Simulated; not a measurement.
# Sc_Mg (+1) in a 56-atom cell of MgSc2S4 (Fd-3m), part 2 of 2

One charge state (+1) of a antisite in MgSc2S4 (Fd-3m), run in a cell of 56 host atoms with 1 Mg taken out and 1 Sc put in.

Plane-wave PAW DFT, PBEsol and LDA; relaxation and single points of a defect supercell at fixed charge in a uniform background.

So far: The starting structure; Geometry, PBEsol.

## 3. Levels and charges at this geometry

Level of this step: plane-wave PAW DFT, PBEsol; single point of a charged defect supercell on the structure relaxed with PBEsol.

Defect states can disperse in a cell of this size, so the energy is taken again at a 2×2×2 shifted mesh, on the relaxed structure. This run also reports how far each state near the gap is spread.

The sampling is now a 2×2×2 shifted mesh.

Contents of qp1.point/input.yaml:

```yaml
crystal:
  checkpoint: "../qp1.relax.run"
  host: checkpoint
total_charge: 1
basis:
  ecutwfc: 420
  xc_grid: 2
hamiltonian:
  xc: pbesol
kpoints:
  mp_grid: { grid: [2, 2, 2], shift: [0.5, 0.5, 0.5] }
scf:
  occupations: { method: fermi_dirac, width: 0.01 }
  max_iter: 60
output:
  forces: true
  eigenvalues: true
  charged_corrections:
    epsilon: 6.61
    static_epsilon: 15.67
    defect_position: [0.25, 0.75, 0.75]
  eigenstates: { localisation: true }
  populations: true
  band_densities: [{ bands: [v1, v1] }, { bands: [c1, c1] }]
  write_density: true
  write_potential: true
  volumetric_format: npy
checkpoint:
  read: "../qp1.relax.run"
  write: "../qp1.point.run"
  compress: false
  write_wavefunctions: false
  write_every: 100000
```

The run is started by

```console
> dft run input.yaml --threads 4 --pin off --max-ram 7536MiB --backend cpu --events-out ev --progress --plain --runs-dir out
```

Numbers of over 12 decimals in the logs are rounded to 6 here.

What it wrote:

```text
[...]
crystal.checkpoint: the structure is that of <dir>, a `relax` run, at its step 5: its result, under pbesol at a charge of 1 e; 56 atoms read, 0 with a starting moment; crystal.structure_sha256 for this input is
[...]
Crystal: 56 atoms, lattice volume = 1184.527 Å³
Basis set: ecut = 420 eV, 23031 PW (Γ), exchange–correlation on 144×144×144 points (8 copies of the dense FFT grid, shifted against one another)
Bands: 280, of which v1, the nominal top of the filled ones, is band 224 counted from 1 (223 counted from 0)
Symmetry: 1 space group operations
[...]
k-points: 4 of 8 (time reversal used)
[...]
Stability of the state it starts from, as read at its close in the unpolarized treatment: not read negative (Ritz values of 1 − χ₀K, real part plus size of imaginary part, from 1.0 to 1.2, by its mixing steps under no symmetry)
[...]
iter 1 solved again at ethr=1.34e-6 eV; its pass at ethr=3.10e-3 eV (dr2=6.02e-3 eV) is discarded
[...]
SCF iter   7: F=-77704.556042 eV  HF=-77704.556042 eV  |F-HF|=1.62e-8  |Δ(HF+E_count)|=   4.36e-8  Δρ=1.19e-6  dr2=3.24e-8  ethr=2.23e-11  ⟨swp⟩=7.0  Hψ=6152  notcnv=0
SCF 1 converged in 7 iterations: F = -77704.556042 eV  dr2 = 3.24e-8
[...]
SCF converged after 7 iterations
Free energy (F): -77704.556042 eV
[...]
Internal energy: -77704.556042 eV  (E = F + TS)
E sigma→0 (E₀):  -77704.556042 eV
Fermi energy:    6.871761 eV
[...]
--- Forces (eV/Å), atoms counted from 1 ---
  atom   1  Mg    -0.00371705    -0.00396997    -0.00356986
  atom   2  Mg    -0.00201502    -0.00029171    -0.00394744
  [... 3 atoms left out ...]
  atom   6  Sc     0.03510441     0.03573758     0.03330372
  [... 19 atoms left out ...]
  atom  26  S     -0.01357327    -0.01351748    -0.01105191
  [... 5 atoms left out ...]
  atom  32  S     -0.00119462     0.01079366     0.01150420
  [... 3 atoms left out ...]
  atom  36  S     -0.00682005     0.00042754     0.00085043
  [... 1 atom left out ...]
  atom  38  S     -0.01441340    -0.01432551    -0.00902061
  [... 3 atoms left out ...]
  atom  42  S     -0.00345950    -0.00569729    -0.00387696
  [... 2 atoms left out ...]
  atom  45  S      0.00181251    -0.00776583     0.00227318
  atom  46  S     -0.00044589    -0.00679345    -0.00331871
  [... 3 atoms left out ...]
  atom  50  S      0.00030128     0.00016287    -0.00422090
  [... 3 atoms left out ...]
  atom  54  S     -0.01289941    -0.01342646    -0.01093970
  [... 2 atoms left out ...]
  max |Σ_I F_I| component: 2.47e-5 eV/Å
--- Charged-cell corrections in eV (Makov–Payne, q = +1.000 e, ε = 6.610 of the electrons, 15.670 with the ions) ---
[...]
E_corr1          = +0.292086  (monopole, q²α_M/2εL)
  F Makov-Payne    = n/a  (the rows are of the electrons' constant alone; dft place-levels tells what screens the charge)
[...]
--- Band table (eV) ---
[...]
[... further k-points left out ...]
--- Löwdin populations: 56 sites ---
  site symbol       q [e]
     0     Mg      8.5539
     1     Mg      8.5540
  [... 3 atoms left out ...]
     5     Sc     10.0517
  [... 19 atoms left out ...]
    25      S      6.5198
  [... 5 atoms left out ...]
    31      S      6.6837
  [... 3 atoms left out ...]
    35      S      6.6845
  [... 1 atom left out ...]
    37      S      6.5198
  [... 3 atoms left out ...]
    41      S      6.5216
  [... 2 atoms left out ...]
    44      S      6.6845
    45      S      6.6833
  [... 3 atoms left out ...]
    49      S      6.6843
  [... 3 atoms left out ...]
    53      S      6.5198
  [... 2 atoms left out ...]
  spilling = 0.004714 (of n_electrons = 448.000000)
--- Band densities, each state counted as filled ---
  window                                       electrons  max residual (eV)  cut levels
  bands: [v1, v1]                               2.000000             1.4e-9           4
  bands: [c1, c1]                               2.000000             2.4e-4           0
```

Elapsed: 87 s, on 4 threads of Arm Neoverse V2, shared host; peak memory 5.4 GiB.

Reading the cycles: dr2 is the Hartree energy of the density residual (eV), the measure of convergence; HF is the Harris–Foulkes estimate of the energy, which meets the free energy F at convergence.

Under PBEsol at a 2×2×2 shifted mesh the largest force component on this structure is 0.04 eV/Å.

States next to the filling edge at the first k-point, on the run's own zero (eigenstates.tsv). The participation number counts the atoms that a state is spread over, of 56; bands count from 0.

| spin | band | energy (eV) | occupation | participation | largest share on | share |
| --- | --- | --- | --- | --- | --- | --- |
| both | 218 | 5.323 | 2.00 | 19.9 | S47 | 0.10 |
| both | 219 | 5.558 | 2.00 | 31.6 | S30 | 0.06 |
| both | 220 | 5.558 | 2.00 | 31.6 | S32 | 0.06 |
| both | 221 | 5.603 | 2.00 | 30.3 | S29 | 0.06 |
| both | 222 | 5.850 | 2.00 | 34.9 | S31 | 0.06 |
| both | 223 | 5.850 | 2.00 | 34.9 | S31 | 0.06 |
| both | 224 | 7.886 | 0.00 | 37.3 | Sc14 | 0.05 |
| both | 225 | 7.931 | 0.00 | 28.2 | Sc6 | 0.08 |
| both | 226 | 7.932 | 0.00 | 28.2 | Sc6 | 0.08 |
| both | 227 | 8.132 | 0.00 | 30.6 | Sc23 | 0.06 |
| both | 228 | 8.132 | 0.00 | 30.6 | Sc15 | 0.06 |

Under PBEsol at the first k-point of a 2×2×2 shifted mesh, the highest filled state is spread over 35 of 56 atoms, and the lowest empty one, 2.04 eV above it, is spread over 37 of 56 atoms.

Valence electrons by atom (Löwdin), nearest atoms first, with the excess over far atoms of the same element, which can also hold differences between inequivalent host sites (the log counts sites from 0):

```csv
atom,distance from the centre (Å),electrons,excess
Sc6,0.01,10.052,-0.112
S38,2.42,6.520,-0.170
S42,2.42,6.522,-0.169
S54,2.43,6.520,-0.170
S26,2.44,6.520,-0.170
S36,4.39,6.684,-0.006
S32,4.39,6.684,-0.007
S45,4.39,6.685,-0.006
```

Smooth density of the highest filled band in the ac plane at fractional y = 0.750, through the centre, with atoms of Sc and Mg within 0.45 Å of it.

Values in units of 1e-3 Å⁻³, 13 rows by 16 columns, each cell a mean:
```
0.1 0.2 0.3 0.1 0.1 0.2 0.3 0.1 0.1 0.6 0.9 0.4 0.3 0.8 0.8 0.3
0.1 0.5 0.8 0.6 0.5 0.8 0.7 0.2 0.4 2.1 2.5 0.8 0.4 2.0 2.6 0.8
0.1 0.3 0.9 3.5 4.3 1.4 0.5 0.1 0.2 0.9 0.9 0.2 0.1 0.7 1.1 0.4
0.0 0.3 0.8 4.7 6.4 1.4 0.4 0.1 0.1 0.6 0.5 0.1 0.0 0.4 0.7 0.3
0.1 0.5 0.9 0.9 0.8 1.0 0.7 0.2 0.4 2.0 2.3 0.6 0.3 1.8 2.5 0.8
0.1 0.3 0.4 0.2 0.2 0.3 0.4 0.2 0.2 1.1 1.5 0.6 0.4 1.2 1.4 0.4
0.1 0.2 0.3 0.1 0.1 0.3 0.3 0.1 0.1 0.3 0.3 0.1 0.1 0.2 0.3 0.1
0.3 1.5 2.1 0.8 0.5 1.7 1.9 0.5 0.3 1.2 1.2 0.4 0.2 0.9 1.3 0.6
0.3 1.6 1.9 0.5 0.3 1.4 2.0 0.6 0.2 1.0 1.1 0.5 0.3 0.9 1.1 0.4
0.1 0.4 0.3 0.1 0.0 0.2 0.4 0.2 0.1 0.2 0.3 0.2 0.2 0.3 0.3 0.1
0.3 1.2 1.3 0.3 0.2 1.0 1.5 0.5 0.2 0.7 0.8 0.4 0.2 0.7 0.8 0.3
0.3 1.8 2.4 0.8 0.5 2.0 2.4 0.6 0.3 1.3 1.3 0.5 0.3 1.1 1.5 0.6
0.1 0.4 0.6 0.2 0.2 0.5 0.5 0.1 0.1 0.4 0.4 0.1 0.1 0.3 0.5 0.2
```
Columns run along a (10.6 Å), rows up along c (10.6 Å). Atoms in or near the plane, at fractional coordinates: Sc at (0.25, 0.75), Mg at (0.75, 0.25).

Smooth density of the lowest empty band in the ac plane at fractional y = 0.750, through the centre, with atoms of Sc and Mg within 0.45 Å of it.

Ten steps, logarithmic in the rise over the least value, from '_' (0.00 × 1e-2 Å⁻³) to '@' (3.10 × 1e-2 Å⁻³), each cell a mean:
```
............______..............::::----::::::::::------::..
....________________________..::----==--::......::----==--::
::..____..::::....::::..____..::--==--::..::::::....::====--
::..__..--====::--====::____..::----::::--========--..::----
::____::==++######**==--..__..::::::__--++++++++++==::..::::
..____..::==%%@@@@**::::______..::..__--++++****++==::__..::
..____..--++%%@@@@##==::..__..::::..__--++++****++==::__::::
::____..--++**++****==--..__..::--::..::==++++++++==....----
::..____::----::------::____..::--==::..::--------::..------
::..______............______..::--====--..........::--====--
......____________________......::--------::....::--------::
......::::::........::::::........::::::::::....::::::::....
..::::------::::::::------::..............________..........
::----==--::::....::--====--::....________________________..
::--==--::............::====--::______..::------::::..____..
::----..::--========--..::----::____..--============::..__..
::::....--++++++++++==::..::::..____::==============--..____
..::....==++******++++--....::..____::======++======--..____
..::....==++******++++--....::..____::==============--..____
::--::..--==++++++++==::..::::..____::--============--..__..
::----::..::--------::..------::____..::--======----::____..
::--====--....____..::--==----..________....::::....______..
..::--==----::..::::--==----::....________________________..
....::::--::::::::::::--::::................................
```
Columns run along a (10.6 Å), rows up along c (10.6 Å). Atoms in or near the plane, at fractional coordinates: Sc at (0.25, 0.75), Mg at (0.75, 0.25).

Valence density in the ac plane at fractional y = 0.750, through the centre, with atoms of Sc and Mg within 0.45 Å of it. It is the smooth field of the valence electrons, not physical close to the nuclei.

Ten steps, logarithmic in the rise over the least value, from '0' (0 e/Å³) to '9' (20 e/Å³), each cell a mean:
```
000000000000000000000000000000
000000000000000000111000011100
000000000000000001121100112110
000011121110000001111100112110
000002465310000000111000011100
000014677520000000000000000000
000003677520000000000000001000
000001344210000001111000111100
000000011000000001121100112110
000000000000000001111100111110
000000000000000000010000001000
000000000000000000000000000000
000000000000000000000000000000
000111000011100000000000000000
001121100112110000000000000000
001111100111110000000000000000
000111000011100000000365200000
000000000000000000001799500000
000000000000000000001688400000
001111000111100000000122100000
001121100112110000000000000000
001111100111100000000000000000
000010000001000000000000000000
000000000000000000000000000000
```
Columns run along a (10.6 Å), rows up along c (10.6 Å). Atoms in or near the plane, at fractional coordinates: Sc at (0.25, 0.75), Mg at (0.75, 0.25).

## 4. Levels and charges at this geometry, LDA

LDA on the same structure is run to see how far the result rests on the functional, though not on the errors that semilocal functionals share; the sampling changes too, to one point at (¼, ¼, ¼), so differences hold both changes. This run also reports how far each state near the gap is spread.

The sampling is now one point at (¼, ¼, ¼).

qp1.lda/input.yaml, as its differences from qp1.point/input.yaml of step 3:

```diff
@@ -8,5 +8,5 @@
 hamiltonian:
-  xc: pbesol
+  xc: lda
 kpoints:
-  mp_grid: { grid: [2, 2, 2], shift: [0.5, 0.5, 0.5] }
+  mp_grid: { grid: [1, 1, 1], shift: [0.25, 0.25, 0.25] }
 scf:
@@ -28,4 +28,3 @@
 checkpoint:
-  read: "../qp1.relax.run"
-  write: "../qp1.point.run"
+  write: "../qp1.lda.run"
   compress: false
```

What it wrote:

```text
[...]
Crystal: 56 atoms, lattice volume = 1184.527 Å³
Basis set: ecut = 420 eV, 23031 PW (Γ), exchange–correlation on 144×144×144 points (8 copies of the dense FFT grid, shifted against one another)
Bands: 280, of which v1, the nominal top of the filled ones, is band 224 counted from 1 (223 counted from 0)
Symmetry: 1 space group operations
[...]
k-points: 1
[...]
SCF iter   1: F=—  HF=-76761.034525 eV  |F-HF|=—  |Δ(HF+E_count)|=         —  Δρ=7.68e-3  dr2=1.25e0  ethr=1.77e-3  ⟨swp⟩=6.0  Hψ=986  notcnv=0  defer=3
[...]
SCF iter   9: F=-76760.734962 eV  HF=-76760.734962 eV  |F-HF|=5.38e-9  |Δ(HF+E_count)|=   4.16e-9  Δρ=1.07e-6  dr2=2.11e-8  ethr=2.23e-11  ⟨swp⟩=7.0  Hψ=1538  notcnv=0
SCF 1 converged in 9 iterations: F = -76760.734962 eV  dr2 = 2.11e-8
[...]
SCF converged after 9 iterations
Free energy (F): -76760.734962 eV
[...]
max |Σ_I F_I| component: 2.18e-6 eV/Å
[...]
E_corr1          = +0.292086  (monopole, q²α_M/2εL)
[...]
--- Band table (eV) ---
[...]
--- Löwdin populations: 56 sites ---
  site symbol       q [e]
     0     Mg      8.5650
     1     Mg      8.5655
[...]
5     Sc     10.0810
[...]
25      S      6.5010
[...]
31      S      6.6712
[...]
35      S      6.6678
  [... 1 atom left out ...]
    37      S      6.5010
[...]
41      S      6.5098
  [... 2 atoms left out ...]
    44      S      6.6679
    45      S      6.6666
  [... 3 atoms left out ...]
    49      S      6.6676
  [... 3 atoms left out ...]
    53      S      6.5010
  [... 2 atoms left out ...]
  spilling = 0.004740 (of n_electrons = 448.000000)
--- Band densities, each state counted as filled ---
  window                                       electrons  max residual (eV)  cut levels
  bands: [v1, v1]                               2.000000             1.3e-9           1
  bands: [c1, c1]                               2.000000             3.1e-4           0
[key lines of the parts left out:]
Fermi energy:    6.674528 eV
```

Wall time 23 s (4 threads); peak memory 2 GiB; 89 s of CPU time.

Under LDA at one point at (¼, ¼, ¼) the largest force component on this structure is 0.06 eV/Å.

Under LDA at one point at (¼, ¼, ¼), the highest filled state is spread over 35 of 56 atoms, and the lowest empty one, 1.94 eV above it, is spread over 37 of 56 atoms.

Smooth density of the highest filled band in the ac plane at fractional y = 0.750, through the centre, with atoms of Sc and Mg within 0.45 Å of it.

Ten even steps from '_' (0.00 × 1e-2 Å⁻³) to '@' (1.06 × 1e-2 Å⁻³), each cell a mean:
```
____________________________________________________________
____________________________________..__________....::::..__
____________________......________..::..________..::==--::__
________......________..__________..::::..________..----..__
__________::----::..______________......____________....____
__________..**@@##::________________________________________
__________..--##%%--..______________________________________
____________....::::..____________......__________....______
____________________..______________......______..::::::..__
______________________________________....______..::--::..__
__________________________________________________....______
____________________________________________________________
____________________________________________________________
____......________..::::::..______________________........__
____..--::..______..--==--..______......__________..::::..__
____..--::..________..--::..______......____________......__
____......____________....__________________________________
____________________________________________________________
____________________________________________________________
______....__________....____________________________________
______......______..::::..____________..__________......____
________....______..::::..________________________......____
____________________________________________________________
____________________________________________________________
```
Columns run along a (10.6 Å), rows up along c (10.6 Å). Atoms in or near the plane, at fractional coordinates: Sc at (0.25, 0.75), Mg at (0.75, 0.25).

From the caveats of place-levels on the PBEsol run of this state at a 2×2×2 shifted mesh, each cut to its opening words:

- charge +1: it parts from the run at its places by a charge that spreads by about 4.3 Å along one vector (1.8 Å or more is wide), by its potential at epsilon 6.61, taken [...]

## 5. Results

| Quantity | Value |
| --- | --- |
| charge | +1 |
| total moment | none, the run has no spin polarisation |
| energy gained in the first finished relaxation of this state as set up | 0.74 eV, from the randomly displaced start |
| largest displacement from the ideal sites (PBEsol) | 0.04 Å |
| neighbours of Sc6 (PBEsol) | S 2.43, S 2.43, S 2.43, S 2.43, S 4.39, S 4.39, S 4.39, S 4.40, S 4.40, S 4.40, S 4.41, S 4.41, S 4.41, S 4.41 Å |
| move of Sc6 off its site | 0.01 Å |
| highest filled state at the first k-point (PBEsol, 2×2×2 shifted mesh) | spread over 35 of 56 atoms |
| lowest empty state at the first k-point (PBEsol, 2×2×2 shifted mesh) | 2.04 eV above it, spread over 37 of 56 atoms |
| highest filled state at the first k-point (LDA, one point at (¼, ¼, ¼)) | spread over 35 of 56 atoms |
| lowest empty state at the first k-point (LDA, one point at (¼, ¼, ¼)) | 1.94 eV above it, spread over 37 of 56 atoms |

**Reading.** At charge +1 the cell relaxes by 0.74 eV from its start (a figure that depends in part on that start) in its first finished relaxation; after the last one (PBEsol) atoms stand up to 0.04 Å from the ideal sites; at the first k-point (PBEsol, 2×2×2 shifted mesh) the highest filled state is spread over 35 of 56 atoms and the lowest empty one lies 2.04 eV above it. place-levels (PBEsol) holds charge +1 at 0 μB, and puts (+1/0) at 1.47 eV (with band filling) above the valence top, with a gap of 1.46 eV. The energy fell by 0.744 eV from the randomly displaced start; against the sites as typed, Sc10 ends farthest off, by 0.04 Å, once the mean shift is taken out. Against a neutral run at the same places, place-levels reads the difference in charge as wide (4.26 Å where it is widest against the cell, wide from 1.83 Å); the carrier so read can be that of either run. Keep in mind (PBEsol results): PBEsol makes the gap too small and tends to spread out bound carriers.

[Logs are printed without paths, hosts, clocks, repeated set-up lines and the standing remarks that a program may print on its own settings, such as how far it seeks lower states.]

[Hosts, paths, dates, database ids (printed as entryN), source tags and the programs' standing remarks are cut or masked in the printed files.]

[A defect's name tells the site on which it was built; relaxed atoms can leave that site.]

[For some hosts the program warned that the k-mesh of the response run may be too coarse for force constants and the static dielectric constant; such warnings are not shown here.]
